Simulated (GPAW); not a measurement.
The Li K edge of atom 7 in LiCuO2 (C2/m), with 4 O at 2.11 Å and 2 O at 2.12 Å (distorted octahedral, site symmetry 2/m), was computed in 2 ways: full core hole (charged cell) and no core hole. Program and functional: GPAW, LDA + U, Gaussian full width 0.9 eV up to 4 eV, rising linearly to 3.5 eV at 25 eV; cells of 8 and 24 atoms (the run without a hole in the smaller).

Each run is counted from its own lowest empty level or Fermi level and scaled to a mean of 1 over its first 20 eV.

| E (eV) | run 1 | run 2 |
| --- | --- | --- |
| -2.0 | 0.00 | 0.00 |
| -1.5 | 0.00 | 0.00 |
| -1.0 | 0.00 | 0.00 |
| -0.5 | 0.01 | 0.01 |
| 0.0 | 0.06 | 0.09 |
| 0.5 | 0.15 | 0.20 |
| 1.0 | 0.13 | 0.18 |
| 1.5 | 0.04 | 0.06 |
| 2.0 | 0.00 | 0.01 |
| 2.5 | 0.00 | 0.00 |
| 3.0 | 0.00 | 0.00 |
| 3.5 | 0.00 | 0.00 |
| 4.0 | 0.00 | 0.01 |
| 4.5 | 0.01 | 0.07 |
| 5.0 | 0.04 | 0.29 |
| 5.5 | 0.10 | 0.85 |
| 6.0 | 0.19 | 1.66 |
| 6.5 | 0.27 | 2.03 |
| 7.0 | 0.25 | 1.88 |
| 7.5 | 0.20 | 2.25 |
| 8.0 | 0.23 | 3.29 |
| 8.5 | 0.40 | 3.88 |
| 9.0 | 0.64 | 3.40 |
| 9.5 | 0.94 | 2.53 |
| 10.0 | 1.18 | 2.05 |
| 10.5 | 1.30 | 1.90 |
| 11.0 | 1.33 | 1.68 |
| 11.5 | 1.46 | 1.32 |
| 12.0 | 1.71 | 0.99 |
| 12.5 | 2.01 | 0.83 |
| 13.0 | 2.27 | 0.80 |
| 13.5 | 2.48 | 0.81 |
| 14.0 | 2.61 | 0.80 |
| 14.5 | 2.63 | 0.76 |
| 15.0 | 2.48 | 0.72 |
| 15.5 | 2.20 | 0.70 |
| 16.0 | 1.93 | 0.68 |
| 16.5 | 1.78 | 0.63 |
| 17.0 | 1.74 | 0.55 |
| 17.5 | 1.70 | 0.45 |
| 18.0 | 1.57 | 0.38 |
| 18.5 | 1.36 | 0.34 |
| 19.0 | 1.14 | 0.32 |
| 19.5 | 0.95 | 0.33 |
| 20.0 | 0.82 | 0.33 |
| 20.5 | 0.74 | 0.35 |
| 21.0 | 0.69 | 0.36 |
| 21.5 | 0.66 | 0.38 |
| 22.0 | 0.64 | 0.39 |
| 22.5 | 0.63 | 0.39 |
| 23.0 | 0.63 | 0.39 |
| 23.5 | 0.62 | 0.40 |
| 24.0 | 0.61 | 0.40 |
| 24.5 | 0.61 | 0.40 |
| 25.0 | 0.60 | 0.41 |
| 25.5 | 0.58 | 0.41 |
| 26.0 | 0.57 | 0.40 |
| 26.5 | 0.55 | 0.40 |
| 27.0 | 0.53 | 0.40 |
| 27.5 | 0.51 | 0.40 |
| 28.0 | 0.49 | 0.40 |
| 28.5 | 0.48 | 0.41 |
| 29.0 | 0.48 | 0.42 |
| 29.5 | 0.48 | 0.43 |
| 30.0 | 0.48 | 0.44 |
| 30.5 | 0.49 | 0.44 |
| 31.0 | 0.49 | 0.44 |
| 31.5 | 0.48 | 0.43 |
| 32.0 | 0.47 | 0.43 |

**Question.** Which run is which?

Run 1: no core hole (area from −2 to 6 eV 0.3, main maxima 0.7 eV (0.16), 6.7 eV (0.28) and 14.3 eV (2.64)). Run 2: full core hole (charged cell) (area from −2 to 6 eV 1.3, main maxima 0.7 eV (0.21), 6.5 eV (2.03) and 8.5 eV (3.88)). With each curve scaled to its own mean, the area from −2 to 6 eV with the hole is 1.3 against 0.3, and the centre of weight from −1 to 20 eV moves by -3.9 eV: the hole pulls the absorber's empty states down.

Wall times of the underlying runs (GPAW, LDA+U, spin-polarised, LiCuO2, cutoff 500 eV), all on 4 MPI ranks of Arm Neoverse V2, shared host:

| run | atoms | k-mesh | spectrum's k-mesh | empty bands | core hole | wall time |
| --- | --- | --- | --- | --- | --- | --- |
| SCF | 8 | 3×7×7 | – | – | – | 56 s |
| core-level spectrum | 8 | 3×7×7 | 3×6×6 | 47 | – | 1.8 min |
| core-level spectrum | 24 | 2×2×2 | 3×3×3 | 135 | FCH | 6.3 min |

[Hosts, paths, dates, database ids (printed as entryN), source tags and the programs' standing remarks are cut or masked in the printed files.]

[Lists of maxima count a maximum above −3 eV only where it reaches 4 % of the highest in the window and stands out from its surroundings by 2 % of it (1.5 % where it reaches 55 %); shoulders and weaker maxima are passed over, and of the rest the first, up to two pre-edge ones and the few strongest are named.]
